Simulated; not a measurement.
# SrFe2As2: which magnetic order is lowest, part 2 of 2

A self-consistent run ends on one state, which hangs on the start. Several orders of SrFe2As2 are therefore started and their energies compared.

Plane-wave spin-polarised DFT; first run at PBE; each input names its own settings.

So far, largest site moment (μB): step 2 (order 1, typed as ferro ++) 0.714; step 3 (start 2: antiferro q=(1/2,0,1/2) +−−+) 1.94; step 4 (run 3 (antiferro q=(0,0,1/2) +−+−)) 1.76.

In doubt: couplings from runs with rigid moments are approximate, which bears on exchange couplings and what follows from them.

## Step 5: Start 4: antiferro +−

Level of this step: PBE; plane-wave spin-polarised DFT, collinear, default PAW files, self-consistent single point.

The density is converged from the given moments; the state reached depends on that start.

input.yaml reads:

```yaml
crystal:
  lattice:
    - [0.0, 2.78915, 6.14825]
    - [2.75875, 0.0, 6.14825]
    - [2.75875, 2.78915, 0.0]
  atoms:
    - { symbol: Sr, position: [0.0, 0.0, 0.0] }
    - { symbol: Fe, position: [0.75, 0.75, 0.75], spin: 2.8 }
    - { symbol: Fe, position: [0.25, 0.25, 0.25], spin: -2.8 }
    - { symbol: As, position: [0.3612, 0.3612, 0.6388] }
    - { symbol: As, position: [0.6388, 0.6388, 0.3612] }
magnetization:
  spin_polarized: true
kpoints:
  mp_grid: { grid: [10, 10, 10] }
hamiltonian:
  xc: pbe
scf:
  occupations: { method: fermi_dirac, width: 0.1 }
  lower_state_search: "off"
checkpoint:
  write: ground.run
  compress: false
  write_wavefunctions: false
  write_every: 100000
```

Started as:

```sh
$ dft run input.yaml --threads 4 --pin off --max-ram 8192MiB --backend cpu --events-out ev --progress --plain --runs-dir out
```

Numbers of over 12 decimals in the logs are rounded to 6 here.

The program printed:

```text
[...]
Crystal: 5 atoms, lattice volume = 94.616 Å³
Basis set: ecut = 420 eV, 1889 PW (Γ)
Bands: 47, of which v1, the nominal top of the filled ones, is band 36 counted from 1 (35 counted from 0)
Symmetry: 4 space group operations
[...]
k-points: 171 of 1000 (time reversal used)
[...]
Starting moments: Σ|m| = 5.6 μB on 2 of 5 sites
[...]
Per-site moments (μB) at R_I (Å): [(4.351592427352812e-8, 1.338161), (1.758511, 0.986317), (-1.758512, 0.986317), (-1.2294127605900152e-8, 0.986317), (-1.2294127852491414e-8, 0.986317)]
Free energy (F): -22220.125264 eV
[...]
Internal energy: -22219.967562 eV  (E = F + TS)
E sigma→0 (E₀):  -22220.046413 eV
Entropy (-TS):   -0.157701 eV (-31.540 meV/atom)
Fermi energy:    12.631778 eV
[...]
[key lines of the parts left out:]
SCF converged after 23 iterations
Magnetization: -0.0000 μB (36.0000 up, 36.0000 down)
```

The job ended after 73 s (4 threads of Arm Neoverse V2, shared host; peak memory 1.2 GiB).

The run ends antiferromagnetic, with moments up to 1.76 μB, 23.2 meV an atom below the first run in free energy.

## Step 6: Order 5, typed as antiferro q=(1/2,1/2,0) +−+−

The cell is doubled to 10 atoms to hold this order.

input.yaml, the sections that differ from step 5:

```yaml
crystal:
  lattice:
    - [0.0, 5.5783, 12.2965]
    - [2.75875, 2.78915, 12.2965]
    - [2.75875, 2.78915, 0.0]
  atoms:
    - { symbol: Sr, position: [0.0, 0.0, 0.0] }
    - { symbol: Sr, position: [0.5, 0.0, 0.0] }
    - { symbol: Fe, position: [0.0, 0.75, 0.75], spin: 2.8 }
    - { symbol: Fe, position: [0.5, 0.75, 0.75], spin: -2.8 }
    - { symbol: Fe, position: [0.0, 0.25, 0.25], spin: 2.8 }
    - { symbol: Fe, position: [0.5, 0.25, 0.25], spin: -2.8 }
    - { symbol: As, position: [0.0, 0.3612, 0.6388] }
    - { symbol: As, position: [0.5, 0.3612, 0.6388] }
    - { symbol: As, position: [0.0, 0.6388, 0.3612] }
    - { symbol: As, position: [0.5, 0.6388, 0.3612] }
kpoints:
  mp_grid: { grid: [5, 10, 10] }
# magnetization, hamiltonian, scf, checkpoint: as in step 5
```

The program printed:

```text
[...]
Crystal: 10 atoms, lattice volume = 189.233 Å³
Basis set: ecut = 420 eV, 3737 PW (Γ)
Bands: 94, of which v1, the nominal top of the filled ones, is band 72 counted from 1 (71 counted from 0)
Symmetry: 8 space group operations
[...]
k-points: 93 of 500
[...]
Starting moments: Σ|m| = 11.2 μB on 4 of 10 sites
[...]
Free energy (F): -44440.197022 eV
[...]
Internal energy: -44439.859497 eV  (E = F + TS)
E sigma→0 (E₀):  -44440.028260 eV
Entropy (-TS):   -0.337525 eV (-33.752 meV/atom)
Fermi energy:    12.609971 eV
[...]
[key lines of the parts left out:]
SCF converged after 17 iterations
Magnetization: 0.0000 μB (72.0000 up, 72.0000 down)
```

Wall time 42 s (4 threads); peak memory 2.1 GiB.

The run ends antiferromagnetic, with moments up to 1.71 μB, 17.8 meV an atom below the first run in free energy.

## Step 7: Run 6 (antiferro q=(0,1/2,1/2) +−−+)

This order needs a doubled cell of 10 atoms.

This run holds the same structure in another cell (a 13.503 → 6.751 Å, b 12.907 → 13.478 Å, c 3.923 → 8.719 Å, α 72.3 → 25.5°, β 72.9 → 39.3°, γ 16.9 → 33.8°).

input.yaml, the sections that differ from step 6:

```yaml
crystal:
  lattice:
    - [0.0, 2.78915, 6.14825]
    - [5.5175, 0.0, 12.2965]
    - [5.5175, 2.78915, 6.14825]
  atoms:
    - { symbol: Sr, position: [0.0, 0.0, 0.0] }
    - { symbol: Sr, position: [0.0, 0.5, 0.0] }
    - { symbol: Fe, position: [0.75, 0.0, 0.75], spin: 2.8 }
    - { symbol: Fe, position: [0.75, 0.5, 0.75], spin: -2.8 }
    - { symbol: Fe, position: [0.25, 0.0, 0.25], spin: -2.8 }
    - { symbol: Fe, position: [0.25, 0.5, 0.25], spin: 2.8 }
    - { symbol: As, position: [0.3612, 0.8612, 0.6388] }
    - { symbol: As, position: [0.3612, 0.3612, 0.6388] }
    - { symbol: As, position: [0.6388, 0.1388, 0.3612] }
    - { symbol: As, position: [0.6388, 0.6388, 0.3612] }
kpoints:
  mp_grid: { grid: [10, 5, 10] }
# magnetization, hamiltonian, scf, checkpoint: as in step 6
```

The program printed:

```text
[...]
Crystal: 10 atoms, lattice volume = 189.233 Å³
Basis set: ecut = 420 eV, 3727 PW (Γ), FFT grids on a1−a3, −a1+a2−a3, a2−a3
Bands: 94, of which v1, the nominal top of the filled ones, is band 72 counted from 1 (71 counted from 0)
Symmetry: 8 space group operations
[...]
k-points: 93 of 500
[...]
Starting moments: Σ|m| = 11.2 μB on 4 of 10 sites
[...]
Free energy (F): -44440.471627 eV
[...]
Internal energy: -44440.294756 eV  (E = F + TS)
E sigma→0 (E₀):  -44440.383192 eV
Entropy (-TS):   -0.176872 eV (-17.687 meV/atom)
Fermi energy:    12.569210 eV
[...]
[key lines of the parts left out:]
SCF converged after 24 iterations
Magnetization: 0.0000 μB (72.0000 up, 72.0000 down)
```

It took 50 s on 4 threads; peak memory 2 GiB.

The run ends antiferromagnetic, with moments up to 1.96 μB, 45.3 meV an atom below the first run in free energy.

## Step 8: Ranking

Lowest of the starts tried; no proof of the ground state. Ranking, by row:

```tsv
typed order	final state	order kept	energy over the lowest (meV an atom)	energy (meV a magnetic atom)	largest moment (μB)	net moment (μB a cell)	atoms
antiferro q=(1/2,0,1/2) +--+	antiferromagnetic	yes	0	0	1.944	0	10
antiferro q=(0,1/2,1/2) +--+	antiferromagnetic	yes	2.145	5.363	1.956	0	10
antiferro q=(0,0,1/2) +-+-	antiferromagnetic	yes	22.93	57.34	1.762	0	10
antiferro +-	antiferromagnetic	yes	24.25	60.64	1.759	0	5
antiferro q=(1/2,1/2,0) +-+-	antiferromagnetic	yes	29.61	74.01	1.715	0	10
ferro ++	ferromagnetic	yes	47.43	118.6	0.714	1.388	5
```

## Step 9: Check by the couplings

Couplings from a run on the lowest state (rigid moments), the nearest shells, then any above a tenth of the largest J:

```tsv
pair	distance (Å)	mean J (meV)	range within the shell (meV)
Fe–Fe	2.76	1.60	0
Fe–Fe	2.79	-24.0	0
Fe–Fe	3.92	-10.8	0
Fe–Fe	5.52	-1.07	0
Fe–Fe	5.58	-2.77	0
Fe–Fe	6.15	-2.21	0
Fe–Fe	6.18	0.157	0
Fe–Fe	6.22	1.72	0
```

With E = −Σ J e·e over ordered pairs, summed pair by pair out to 10.31 Å, the orders cost (meV a magnetic atom):

```tsv
typed order	self-consistent	from the couplings
antiferro q=(1/2,0,1/2) +--+	0.0	0.0
antiferro q=(0,1/2,1/2) +--+	5.4	109.9
antiferro q=(0,0,1/2) +-+-	57.3	79.2
antiferro +-	60.6	91.7
antiferro q=(1/2,1/2,0) +-+-	74.0	105.9
ferro ++	118.6	175.5
```

## Step 10: What came out

| Property | Result |
| --- | --- |
| lowest state found | antiferromagnetic (typed antiferro q=(1/2,0,1/2) +−−+) |
| largest site moment in that state | 1.94 μB |
| net moment a cell in that state | 0 μB |
| next state | antiferromagnetic, 5.36 meV a magnetic atom higher |

In words: Of the runs that finished, the antiferromagnetic state from the start «antiferro q=(1/2,0,1/2) +−−+» lies lowest, with moments up to 1.94 μB, 5.4 meV a magnetic atom below the next, another antiferromagnetic state. A coupling run on the lowest state with moments reads a negative rotation (-41 meV a cell at q = (0.00, -0.50, -0.50) of its cell, a point of a coarse mesh), so another order, collinear or not, may lie lower; for orders in the ranking the self-consistent energies outweigh this reading. The couplings rank the orders otherwise than the self-consistent runs; why was not tested.

Caveats: Only free energies at a smearing of 0.1 eV are compared; with states at the Fermi level the differences shift at zero width. Only 6 distinct end states were reached, which is no proof of the ground state: further patterns and wavevectors are not in the ranking. Computed site moments are spin alone, inside a sphere; measured ones hold the orbital part as well. The cell is a database entry; whether it is the phase that this substance takes at low temperature was not checked, so the results belong to this structure alone. The program's own search for lower states was off in the run that this rests on.

Comparison with the measured values:

| quantity | measured | PBE |
| --- | --- | --- |
| moment (Fe) (μB) | 1.01 | 1.94 (+92.5 %) |

Measured values from arxiv:0807.2608 (2008).

How well it matches: The moment is off by +92.5 %. No cell relaxation is part of this session.

[Logs and program files are shortened in this print: banners, set-up blocks, solver, clock and traceback lines can be left out without a mark of their own.]

[Logs are printed without paths, hosts, clocks, repeated set-up lines and the standing remarks that a program may print on its own settings, such as how far it seeks lower states.]

[Hosts, paths, dates, database ids (printed as entryN), source tags and the programs' standing remarks are cut or masked in the printed files.]

[Where a cell is said to come from a database of computed structures, the database is the Materials Project.]
